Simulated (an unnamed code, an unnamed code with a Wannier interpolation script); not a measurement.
# GaS (P6_3/mmc): what limits a Wannier interpolation of GW, part 2 of 2

How do the Wannier model and the GW settings move the interpolated bands of GaS (P6_3/mmc)?

unnamed code; maximally localised Wannier functions, LDA, plane waves, PAW. Known limits of the many-body steps: not at the basis limit; no spin-orbit coupling; coarse k mesh.

So far. Step 3 (Wannier model on 6×6×2): Near the gap the model misses directly solved bands by 20.6 meV r.m.s. and by 102 meV at most in the window tested. This tests the starting bands, not the corrections carried with them.

**5. G0W0: 6×6×2 mesh, 719 empty bands, screening to 150 eV**

G0W0 replaces the xc potential by the self-energy, built once from these orbitals. Only a window of levels is corrected, while the sums run over the empty bands that the input names.

This step: G0W0 on LDA, plane waves, PAW.

The input, input.yaml:

```yaml
crystal:
  lattice:
    - [3.585, 0.0, 0.0]
    - [-1.7925, 3.1047010726, 0.0]
    - [0.0, 0.0, 15.5]
  atoms:
    - { symbol: Ga, position: [0.3333333333, 0.6666666667, 0.17] }
    - { symbol: Ga, position: [0.6666666667, 0.3333333333, 0.67] }
    - { symbol: Ga, position: [0.3333333333, 0.6666666667, 0.33] }
    - { symbol: Ga, position: [0.6666666667, 0.3333333333, 0.83] }
    - { symbol: S, position: [0.3333333333, 0.6666666667, 0.6] }
    - { symbol: S, position: [0.6666666667, 0.3333333333, 0.1] }
    - { symbol: S, position: [0.3333333333, 0.6666666667, 0.9] }
    - { symbol: S, position: [0.6666666667, 0.3333333333, 0.4] }
kpoints:
  mp_grid: { grid: [6, 6, 2] }
hamiltonian:
  xc: lda
scf:
  occupations: { method: fixed }
gw:
  n_empty_bands: 719
  ecut_chi: 150.0
  qp_bands: [v14, c8]
  screening: { model: contour_deformation }
```

On the command line:

```console
$ dft run input.yaml --threads 2 --pin off --max-ram 92160MiB --backend cuda --events-out ev --progress --plain --runs-dir out --devices 1 --max-vram 13GiB  # rebuilt from the run's record
```

Numbers of over 12 decimals in the logs are rounded to 6 here.

Output:

```text
GPUs: using 1 of 1 available (devices: 1).
[...]
GPU FFT provider: cuFFT
GPU libraries: cuBLAS 13.8.2, cuFFT 12.4.0, cuSOLVER 12.3.4
Crystal: 8 atoms, lattice volume = 172.520 Å³
Basis set: ecut = 420 eV, 3333 PW (Γ)
Bands: 46, of which v1, the nominal top of the filled ones, is band 38 counted from 1 (37 counted from 0)
Symmetry: 24 space group operations
[...]
k-points: 14 of 72
[...]
0    32      4.5626   -19.1515     1.8938   -16.6545  0.7530     3.9540     3.9594  root
[...]
13    43     10.3943    -8.1714    -4.5242   -13.1909  0.7615    10.8935    10.8896  root
    13    44     10.3943    -8.1714    -4.5242   -13.1909  0.7615    10.8935    10.8896  root
    13    45     10.9373    -6.1579    -4.7295   -11.3461  0.7564    11.3977    11.3960  root
    13    46     10.9373    -6.1579    -4.7295   -11.3461  0.7564    11.3977    11.3960  root
[key lines of the parts left out:]
SCF converged after 7 iterations
Free energy (F): -18311.164269 eV
Fermi energy:    6.101462 eV
```

The job ended after 3.4 min (1 × NVIDIA H100 80GB HBM3 (shared by 6 runs) with 2 threads of AMD EPYC 7R13 (Zen 3), shared host; peak memory 2.4 GiB).

The G0W0 gap on the mesh is 2.373 eV.

**6. G0W0: 3×3×1 mesh, 719 empty bands, screening to 150 eV**

Changes to input.yaml since step 5:

```diff
@@ -15,3 +15,3 @@
 kpoints:
-  mp_grid: { grid: [6, 6, 2] }
+  mp_grid: { grid: [3, 3, 1] }
 hamiltonian:
```

Output:

```text
GPUs: using 1 of 1 available (devices: 1).
[...]
GPU FFT provider: cuFFT
GPU libraries: cuBLAS 13.8.2, cuFFT 12.4.0, cuSOLVER 12.3.4
Crystal: 8 atoms, lattice volume = 172.520 Å³
Basis set: ecut = 420 eV, 3333 PW (Γ)
Bands: 46, of which v1, the nominal top of the filled ones, is band 38 counted from 1 (37 counted from 0)
Symmetry: 24 space group operations
[...]
k-points: 3 of 9
[...]
0    32      4.6404   -19.5759     2.3067   -16.6543  0.7462     4.0178     4.0256  root
[...]
2    43     10.2517    -7.4646    -4.4698   -12.3205  0.7691    10.6398    10.6377  root
     2    44     10.2517    -7.4646    -4.4698   -12.3205  0.7691    10.6398    10.6377  root
     2    45     10.3243    -5.3579    -4.6385   -10.3563  0.7606    10.6879    10.6841  root
     2    46     11.6764    -6.9769    -5.1654   -12.5845  0.7505    12.1132    12.1186  root
[key lines of the parts left out:]
SCF converged after 7 iterations
Free energy (F): -18310.302242 eV
Fermi energy:    6.154923 eV
```

Wall time 9.6 s (1 × NVIDIA H100 80GB HBM3 (shared by 6 runs) with 2 threads); peak memory 1.5 GiB; 10 s of CPU time.

The G0W0 gap on the mesh is 2.382 eV.

**7. G0W0: 6×6×2 mesh, 334 empty bands, screening to 90 eV, plasmon pole**

Changes to input.yaml since step 6:

```diff
@@ -15,3 +15,3 @@
 kpoints:
-  mp_grid: { grid: [3, 3, 1] }
+  mp_grid: { grid: [6, 6, 2] }
 hamiltonian:
@@ -21,5 +21,5 @@
 gw:
-  n_empty_bands: 719
-  ecut_chi: 150.0
+  n_empty_bands: 334
+  ecut_chi: 90
   qp_bands: [v14, c8]
-  screening: { model: contour_deformation }
+  screening: { model: godby_needs }
```

Output:

```text
GPUs: using 1 of 1 available (devices: 1).
[...]
GPU FFT provider: cuFFT
GPU libraries: cuBLAS 13.8.2, cuFFT 12.4.0, cuSOLVER 12.3.4
Crystal: 8 atoms, lattice volume = 172.520 Å³
Basis set: ecut = 420 eV, 3333 PW (Γ)
Bands: 46, of which v1, the nominal top of the filled ones, is band 38 counted from 1 (37 counted from 0)
Symmetry: 24 space group operations
[...]
k-points: 14 of 72
[...]
0    32      4.5626   -19.1515     2.1281   -16.6545  0.7764     4.1929     4.1937  root
[...]
13    43     10.3943    -8.1714    -4.3259   -13.1909  0.7933    11.0929    11.0879  root
    13    44     10.3943    -8.1714    -4.3259   -13.1909  0.7933    11.0929    11.0879  root
    13    45     10.9373    -6.1579    -4.5523   -11.3461  0.7943    11.5743    11.5732  root
    13    46     10.9373    -6.1579    -4.5523   -11.3461  0.7943    11.5743    11.5732  root
[key lines of the parts left out:]
SCF converged after 7 iterations
Free energy (F): -18311.164269 eV
Fermi energy:    6.101462 eV
```

Wall time 2.3 min (1 × NVIDIA H100 80GB HBM3 (shared by 6 runs) with 2 threads); peak memory 2.8 GiB.

The G0W0 gap on the mesh is 2.256 eV.

**8. Interpolated results**

Times are wall times on 1 × NVIDIA H100 80GB HBM3 (shared by 6 runs) with 2 threads of AMD EPYC 7R13 (Zen 3), shared host, good to a factor of about two.

| GW mesh | empty bands | cutoff (eV) | frequency | gap on mesh (eV) | gap over zone (eV) | direct gap (eV) | valence width (eV) | GW time |
| --- | --- | --- | --- | --- | --- | --- | --- | --- |
| 6×6×2 | 719 | 150 | contour deformation | 2.373 | 2.373 | 2.606 | 7.628 | 3.4 min |
| 3×3×1 | 719 | 150 | contour deformation | 2.382 | 2.287 | 2.538 | 7.711 | 9.6 s |
| 6×6×2 | 334 | 90 | plasmon pole | 2.256 | 2.256 | 2.636 | 7.839 | 2.3 min |

**9. Outcome**

```
6×6×2 mesh, 719 empty bands, screening to 150 eV              : 2.37 eV
3×3×1 mesh, 719 empty bands, screening to 150 eV              : 2.29 eV
6×6×2 mesh, 334 empty bands, screening to 90 eV, plasmon pole : 2.26 eV
```

What this shows: The largest change, −0.12 eV in the gap over the zone, comes with 6×6×2 mesh, 334 empty bands, screening to 90 eV, plasmon pole. The first run is a reference, not a converged one, and where a row moves several settings no single cause can be named. Rows on another GW mesh add that mesh's corrections to the bands of the one model. Coarser Wannier mesh (6×6×2): the miss near the gap goes from 1 (the model on 12×12×4) to 21 meV and the total spread from 87.2 to 76.0 Å². Nothing frozen (6×6×2): the miss near the gap goes from 21 (the model on 6×6×2) to 113 meV and the total spread from 76.0 to 70.6 Å². With 3×3×1 mesh, 719 empty bands, screening to 150 eV the gap over the zone moves by −0.09 eV and that on the mesh by +0.01 eV. With 6×6×2 mesh, 334 empty bands, screening to 90 eV, plasmon pole the gap over the zone moves by −0.12 eV and that on the mesh by −0.12 eV. Gaps over the zone and on the mesh differ where an edge lies off the mesh, or where a GW run starts from another density: the starting gap over the zone is 1.400 eV, on the GW meshes it is 1.400 eV and 1.375 eV. The many-body steps are scalar-relativistic: spin-orbit coupling is not in them.

[Paths, hosts, dates, memory and timing lines, banners, echoed tables and standing remarks are left out of the program output.]

[Logs are printed without paths, hosts, clocks, repeated set-up lines and the standing remarks that a program may print on its own settings, such as how far it seeks lower states.]

[Runs of the session that timed out or met a known fault of the program may be left out.]

[Hosts, paths, dates, database ids (printed as entryN), source tags and the programs' standing remarks are cut or masked in the printed files.]
